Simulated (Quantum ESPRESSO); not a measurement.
# KClO3: valence-band photoemission, part 9 of 11

What would valence photoemission of KClO3 look like, and what sets its shape?

Quantum ESPRESSO 7.5; DFT, PBEsol, plane waves, ultrasoft GBRV pseudopotentials, scalar-relativistic (the session's first sound run).

So far. Step 6 (With LDA: self-consistent run): At this level the gap is 5.07 eV on the k-mesh of the self-consistent run, which can miss the band edges. Step 9 (With LDA: bands): At this level the gap is 5.07 eV on the path.

## Step 10: Other settings: self-consistent run: ecutrho = 320.0, mixing_beta = 0.7 and mixing_mode = "TF"

This step: DFT, PBEsol, plane waves, ultrasoft GBRV pseudopotentials, scalar-relativistic; changed: ecutrho = 320.0, mixing_beta = 0.7, mixing_mode = "TF" (Quantum ESPRESSO 7.5).

Some settings are changed to see whether the read-outs move.

Contents of scf.in:

```
&control
  calculation = 'scf'
  prefix = 'pes'
  outdir = './tmp'
  pseudo_dir = './pp'
  tprnfor = .true.
  tstress = .true.
/
&system
  ibrav = 0
  nat = 5
  ntyp = 3
  ecutwfc = 40.0
  ecutrho = 320.0
  occupations = 'smearing'
  nbnd = 31
  smearing = 'fd'
  degauss = 0.00147
/
&electrons
  conv_thr = 3e-08
  mixing_beta = 0.7
  electron_maxstep = 120
  mixing_mode = 'TF'
  mixing_ndim = 8
/
ATOMIC_SPECIES
K 39.0983 k_pbesol_v1.4.uspp.F.UPF
Cl 35.4500 cl_pbesol_v1.4.uspp.F.UPF
O 15.9990 o_pbesol_v1.2.uspp.F.UPF
CELL_PARAMETERS angstrom
 2.912008200 1.681248718 3.034903401
 -2.912008200 1.681248718 3.034903401
 0.000000000 -3.362497436 3.034903401
ATOMIC_POSITIONS crystal
K 0.981463000 0.981463000 0.981463000
Cl 0.489136000 0.489136000 0.489136000
O 0.412752000 0.412752000 0.828861000
O 0.412752000 0.828861000 0.412752000
O 0.828861000 0.412752000 0.412752000
K_POINTS automatic
6 6 6 0 0 0
```

Started as:

```sh
OMP_NUM_THREADS=1 mpirun -n 4 pw.x -nk 4 -in scf.in > scf.out
```

Output:

```text
[banner, memory and clock lines left out]
Program PWSCF v.7.5 starts

          URL

     Message from routine setup:
     using ibrav=0 with symmetry is DISCOURAGED, use correct ibrav instead

     G-vector sticks info

     bravais-lattice index     =            0
     lattice parameter (alat)  =       8.5597  a.u.
     unit-cell volume          =     601.6131 (a.u.)^3
     number of atoms/cell      =            5
     number of atomic types    =            3
     number of electrons       =        34.00
     number of Kohn-Sham states=           31
     kinetic-energy cutoff     =      40.0000  Ry
     charge density cutoff     =     320.0000  Ry
     scf convergence threshold =      3.0E-08
     mixing beta               =       0.7000
     number of iterations used =            8  TF        mixing
     Exchange-correlation= SLA  PW   PSX  PSC
                           (   1   4  10   8   0   0   0)

     celldm(1)=   8.559652  celldm(2)=   0.000000  celldm(3)=   0.000000
     celldm(4)=   0.000000  celldm(5)=   0.000000  celldm(6)=   0.000000

     crystal axes: (cart. coord. in units of alat)
               a(1) = (   0.642888   0.371172   0.670020 )
               a(2) = (  -0.642888   0.371172   0.670020 )
               a(3) = (   0.000000  -0.742343   0.670020 )

     reciprocal axes: (cart. coord. in units 2 pi/alat)
               b(1) = (  0.777740  0.449029  0.497498 )
               b(2) = ( -0.777740  0.449029  0.497498 )
               b(3) = (  0.000000 -0.898057  0.497498 )

     PseudoPot. # 1 for K  read from file:
     ./pp/k_pbesol_v1.4.uspp.F.UPF
     Pseudo is Ultrasoft + core correction, Zval =  9.0
     Generated by new atomic code, or converted to UPF format
     Using radial grid of  841 points,  6 beta functions with:
                l(1) =   0
                l(2) =   0
                l(3) =   1
                l(4) =   1
                l(5) =   2
                l(6) =   2
     Q(r) pseudized with  6 coefficients,  rinner =    1.500   1.500   1.500
                                                       1.500   1.500

     PseudoPot. # 2 for Cl read from file:
     ./pp/cl_pbesol_v1.4.uspp.F.UPF
     Pseudo is Ultrasoft + core correction, Zval =  7.0
     Generated by new atomic code, or converted to UPF format
     Using radial grid of  909 points,  6 beta functions with:
                l(1) =   0
                l(2) =   0
                l(3) =   1
                l(4) =   1
                l(5) =   2
                l(6) =   2
     Q(r) pseudized with  8 coefficients,  rinner =    1.300   1.300   1.300
                                                       1.300   1.300

     PseudoPot. # 3 for O  read from file:
     ./pp/o_pbesol_v1.2.uspp.F.UPF
     Pseudo is Ultrasoft + core correction, Zval =  6.0
     Generated by new atomic code, or converted to UPF format
     Using radial grid of  737 points,  5 beta functions with:
                l(1) =   0
                l(2) =   0
                l(3) =   1
                l(4) =   1
                l(5) =   2
     Q(r) pseudized with  8 coefficients,  rinner =    0.900   0.900   0.900
                                                       0.900   0.900

     atomic species   valence    mass     pseudopotential
     K                 9.00    39.09830     K ( 1.00)
     Cl                7.00    35.45000     Cl( 1.00)
     O                 6.00    15.99900     O ( 1.00)

      6 Sym. Ops. (no inversion) found

   Cartesian axes

     site n.     atom                  positions (alat units)
         1        K      tau(   1) = (   0.0000000  -0.0000000   1.9727990  )
         2        Cl     tau(   2) = (   0.0000000   0.0000000   0.9831924  )
         3        O      tau(   3) = (   0.0000000  -0.3088957   1.1084573  )
         4        O      tau(   4) = (  -0.2675115   0.1544478   1.1084573  )
         5        O      tau(   5) = (   0.2675115   0.1544478   1.1084573  )

     number of k points=    32  Fermi-Dirac smearing, width (Ry)=  0.0015
                       cart. coord. in units 2pi/alat
        k(    1) = (   0.0000000   0.0000000   0.0000000), wk =   0.0092593
        k(    2) = (   0.0000000  -0.1496762   0.0829163), wk =   0.0555556
        k(    3) = (   0.0000000  -0.2993524   0.1658326), wk =   0.0555556
        k(    4) = (   0.0000000   0.4490286  -0.2487489), wk =   0.0277778
        k(    5) = (  -0.1296234  -0.0748381   0.1658326), wk =   0.0555556
        k(    6) = (  -0.1296234  -0.2245143   0.2487489), wk =   0.1111111
        k(    7) = (  -0.1296234   0.5238667  -0.1658326), wk =   0.1111111
        k(    8) = (  -0.1296234   0.3741905  -0.0829163), wk =   0.1111111
        k(    9) = (  -0.1296234   0.2245143   0.0000000), wk =   0.0555556
        k(   10) = (  -0.2592468  -0.1496762   0.3316651), wk =   0.0555556
        k(   11) = (  -0.2592468   0.5987048  -0.0829163), wk =   0.1111111
        k(   12) = (  -0.2592468   0.4490286  -0.0000000), wk =   0.0555556
        k(   13) = (   0.3888702   0.2245143  -0.4974977), wk =   0.0277778
        k(   14) = (   0.0000000   0.0000000   0.2487489), wk =   0.0185185
        k(   15) = (   0.0000000  -0.1496762   0.3316651), wk =   0.0555556
        k(   16) = (   0.0000000   0.5987048  -0.0829163), wk =   0.0555556
[...]
k(   25) = (   0.5184936  -0.0000000  -0.2487489), wk =   0.0555556
        k(   26) = (   0.3888702   0.2245143  -0.2487489), wk =   0.0555556
        k(   27) = (   0.0000000   0.0000000   0.4974977), wk =   0.0185185
        k(   28) = (   0.0000000   0.7483810   0.0829163), wk =   0.0555556
        k(   29) = (   0.0000000   0.5987048   0.1658326), wk =   0.0555556
        k(   30) = (   0.6481170   0.3741905  -0.3316651), wk =   0.0555556
        k(   31) = (   0.6481170   0.2245143  -0.2487489), wk =   0.0555556
        k(   32) = (   0.0000000   0.0000000  -0.7462466), wk =   0.0092593

     Dense  grid:    58179 G-vectors     FFT dimensions: (  50,  50,  50)

     Smooth grid:    20537 G-vectors     FFT dimensions: (  36,  36,  36)

     Initial potential from superposition of free atoms

     starting charge      33.4963, renormalised to      34.0000

     negative rho (up, down):  1.420E-02 0.000E+00
     Starting wfcs are   24 randomized atomic wfcs +    7 random wfcs

     per-process dynamical memory:    49.5 Mb

     Self-consistent Calculation

     iteration #  1     ecut=    40.00 Ry     beta= 0.70
     Davidson diagonalization with overlap
     ethr =  1.00E-02,  avg # of iterations =  8.1

     negative rho (up, down):  6.726E-03 0.000E+00

[...]
iteration # 10     ecut=    40.00 Ry     beta= 0.70
     Davidson diagonalization with overlap
     ethr =  3.63E-10,  avg # of iterations =  2.9

     negative rho (up, down):  9.067E-03 0.000E+00

     End of self-consistent calculation

          k = 0.0000 0.0000 0.0000 (  2561 PWs)   bands (ev):

   -25.4413 -21.9066 -16.7355 -16.7355  -9.0019  -8.9654  -8.9654  -8.4306
    -4.8231  -4.5933  -4.5933  -0.4004  -0.4004   0.6429   0.6429   1.3823
     1.6703   7.6994   8.8201   8.8201   9.1034  10.5760  10.5760  12.6076
    12.6076  12.7424  14.6536  14.6536  14.7362  16.5038  16.8926

          k = 0.0000-0.1497 0.0829 (  2563 PWs)   bands (ev):

   -25.4399 -21.9022 -16.7514 -16.7345  -9.0506  -8.9701  -8.9675  -8.4048
    -4.8785  -4.5760  -4.4433  -0.4461  -0.4142   0.5716   0.6232   1.4696
     1.6215   7.9567   8.6427   8.8335   9.1959  10.6947  10.7084  12.3586
    12.5686  12.6891  14.1830  14.8459  14.8714  16.6653  16.8851

          k = 0.0000-0.2994 0.1658 (  2583 PWs)   bands (ev):

   -25.4372 -21.8935 -16.7831 -16.7325  -9.1389  -8.9772  -8.9717  -8.3642
    -4.8927  -4.5405  -4.2420  -0.5725  -0.4417   0.5184   0.5832   1.5253
     1.6149   8.0387   8.8411   8.8587   9.3747  10.8068  10.9955  12.1048
    12.4747  12.5013  13.4669  15.1931  15.1987  16.1862  16.8989

          k = 0.0000 0.4490-0.2487 (  2578 PWs)   bands (ev):

   -25.4358 -21.8891 -16.7989 -16.7315  -9.1788  -8.9801  -8.9738  -8.3475
    -4.8817  -4.5225  -4.1607  -0.6479  -0.4554   0.5188   0.5631   1.4780
     1.6874   7.8384   8.8705   9.2944   9.4916  10.7041  11.1526  12.0644
    12.3579  12.4727  13.1456  15.3168  15.3481  15.8855  16.7782

          k =-0.1296-0.0748 0.1658 (  2562 PWs)   bands (ev):

   -25.4390 -21.8973 -16.7537 -16.7436  -9.0651  -8.9728  -8.9705  -8.4458
    -4.8519  -4.4792  -4.4663  -0.4779  -0.4442   0.5538   0.6944   1.5130
     1.6390   8.0269   8.5246   8.6858   9.2058  10.7208  10.9426  12.3699
    12.5251  12.6234  14.2809  14.3945  14.9506  16.8945  17.3680

          k =-0.1296-0.2245 0.2487 (  2573 PWs)   bands (ev):

   -25.4366 -21.8878 -16.7821 -16.7446  -9.1265  -8.9789  -8.9738  -8.4453
[...]
12.3468  12.5415  13.6190  14.6478  15.2459  16.4540  16.8383

          k =-0.1296 0.5239-0.1658 (  2576 PWs)   bands (ev):

[...]
12.3775  12.5395  13.1425  14.9467  15.3526  16.0465  16.5464

          k =-0.1296 0.3742-0.0829 (  2573 PWs)   bands (ev):

[...]
12.4135  12.5371  13.5093  14.7250  15.4580  16.1847  16.4712

          k =-0.1296 0.2245 0.0000 (  2573 PWs)   bands (ev):

[...]
12.4841  12.6329  14.1616  14.4988  15.1066  16.5185  16.8440

          k =-0.2592-0.1497 0.3317 (  2572 PWs)   bands (ev):

[...]
12.3633  12.6454  13.8604  13.8770  14.8836  16.5390  17.0595

          k =-0.2592 0.5987-0.0829 (  2572 PWs)   bands (ev):

[...]
12.5158  12.6323  13.1606  14.0848  14.7579  16.5135  16.8939

          k =-0.2592 0.4490-0.0000 (  2575 PWs)   bands (ev):

[...]
12.4095  12.6092  13.5521  14.1071  15.2251  16.2734  16.6763

          k = 0.3889 0.2245-0.4975 (  2562 PWs)   bands (ev):

[...]
12.5123  12.7860  13.1622  13.2029  14.4902  16.7908  17.1092

          k = 0.0000 0.0000 0.2487 (  2567 PWs)   bands (ev):

[...]
12.6217  12.6217  14.2514  14.6562  14.6562  17.1788  17.1792

          k = 0.0000-0.1497 0.3317 (  2567 PWs)   bands (ev):

[...]
12.4753  12.6163  13.7111  14.5932  15.2433  16.3324  16.8149

          k = 0.0000 0.5987-0.0829 (  2577 PWs)   bands (ev):

[...]
12.3752  12.5170  13.1872  14.8543  15.4619  15.7596  16.7002

          k = 0.0000 0.4490-0.0000 (  2571 PWs)   bands (ev):

[...]
k = 0.0000 0.2994 0.0829 (  2579 PWs)   bands (ev):

[...]
k =-0.1296-0.0748 0.4146 (  2564 PWs)   bands (ev):

[...]
k =-0.1296 0.6735-0.0000 (  2569 PWs)   bands (ev):

[...]
k =-0.1296 0.5239 0.0829 (  2572 PWs)   bands (ev):

[...]
k =-0.1296 0.3742 0.1658 (  2580 PWs)   bands (ev):

[...]
k = 0.5185 0.2994-0.4146 (  2564 PWs)   bands (ev):

[...]
k = 0.5185 0.1497-0.3317 (  2563 PWs)   bands (ev):

[...]
k = 0.5185-0.0000-0.2487 (  2570 PWs)   bands (ev):

[...]
12.5478  12.7848  13.0876  14.4256  15.2930  16.1615  16.5010

          k = 0.3889 0.2245-0.2487 (  2575 PWs)   bands (ev):

[...]
12.3630  12.5492  13.6545  14.0983  14.6174  16.2553  17.0729

          k = 0.0000 0.0000 0.4975 (  2571 PWs)   bands (ev):

[...]
12.5571  12.5571  13.8549  14.5807  14.5807  15.3636  16.6367

          k = 0.0000 0.7484 0.0829 (  2566 PWs)   bands (ev):

[...]
12.4600  12.9712  13.3936  14.0518  14.8606  15.1876  16.5469

          k = 0.0000 0.5987 0.1658 (  2554 PWs)   bands (ev):

[...]
12.4748  12.5027  13.5161  14.3121  14.5855  15.4776  16.7854

          k = 0.6481 0.3742-0.3317 (  2560 PWs)   bands (ev):

[...]
-4.5273  -4.2284  -4.1484  -0.7247  -0.6689   0.8419   0.9243   1.7646
     2.0520   7.3386   7.4024   8.2489  10.3392  11.3571  11.9368  12.1044
    12.7258  13.2761  13.6158  13.6299  14.1249  15.1771  16.6421

          k = 0.6481 0.2245-0.2487 (  2566 PWs)   bands (ev):

   -25.4313 -21.8573 -16.8011 -16.7926  -9.1868  -9.0228  -9.0095  -8.6665
    -4.5909  -4.2403  -4.1698  -0.7819  -0.6491   0.7474   0.8721   1.6819
     2.0242   7.4590   7.5812   8.6119  10.2833  11.3356  11.6061  12.3243
    12.5451  12.9857  13.3919  13.8846  14.4477  15.3507  16.8201

          k = 0.0000 0.0000-0.7462 (  2556 PWs)   bands (ev):

   -25.4302 -21.8492 -16.7972 -16.7972  -9.2959  -9.0281  -9.0281  -8.7422
    -4.4914  -4.1548  -4.1548  -0.6915  -0.6915   0.9422   0.9422   1.8214
     2.1013   7.2423   7.2423   7.9849  10.4359  11.3752  12.0631  12.0631
    13.3050  13.3050  13.5468  13.7715  13.7716  14.5248  16.5453

     the Fermi energy is     6.7657 ev

!    total energy              =    -186.65774189 Ry
     estimated scf accuracy    <       0.00000002 Ry
     smearing contrib. (-TS)   =      -0.00000000 Ry
     internal energy E=F+TS    =    -186.65774189 Ry

     The total energy is F=E-TS. E is the sum of the following terms:
     one-electron contribution =     -90.69889752 Ry
     hartree contribution      =      59.34139726 Ry
     xc contribution           =     -39.97190503 Ry
     ewald contribution        =    -115.32833660 Ry

     convergence has been achieved in  10 iterations

     negative rho (up, down):  9.067E-03 0.000E+00

     Forces acting on atoms (cartesian axes, Ry/au):

     atom    1 type  1   force =    -0.00000000    0.00000000    0.00261794
     atom    2 type  2   force =    -0.00000000    0.00000000    0.00150618
     atom    3 type  3   force =    -0.00000000    0.00365874   -0.00137470
     atom    4 type  3   force =     0.00316856   -0.00182937   -0.00137470
     atom    5 type  3   force =    -0.00316856   -0.00182937   -0.00137470

     Total force =     0.007413     Total SCF correction =     0.000215

     Computing stress (Cartesian axis) and pressure

     negative rho (up, down):  9.067E-03 0.000E+00
          total   stress  (Ry/bohr**3)                   (kbar)     P=      -18.89
  -0.00014112   0.00000000   0.00000000          -20.76        0.00        0.00
   0.00000000  -0.00014112   0.00000000            0.00      -20.76        0.00
   0.00000000   0.00000000  -0.00010301            0.00        0.00      -15.15

     XML data file, charge density, pseudopotentials, collected wavefunctions

                                        0.00s GPU  (     418 calls)
```

It took 20 s on 4 MPI ranks of Arm Neoverse V1, shared host.

This step gave:

```
free energy       : -2539.6080 eV
Fermi energy      : 6.766 eV
pressure          : -1.889 GPa
gap on the k-mesh : 5.141 eV
```

Against step 2 (now other density grid and other mixing), the free energy moves by -0.1 meV an atom and the gap on the k-mesh stays at 5.14 eV.

[end of part 9 of 11]

[Logs are printed without paths, hosts, clocks, repeated set-up lines and the standing remarks that a program may print on its own settings, such as how far it seeks lower states.]

[Hosts, paths, dates, database ids (printed as entryN), source tags and the programs' standing remarks are cut or masked in the printed files.]

[Maps of the electrostatic potential energy from the unnamed code leave out the sawtooth potential of an applied field or a dipole correction, so their vacuum need not be flat; work functions include it.]

[Peak lists hold at most the 14 tallest peaks of each spectrum; further lines can be left out.]
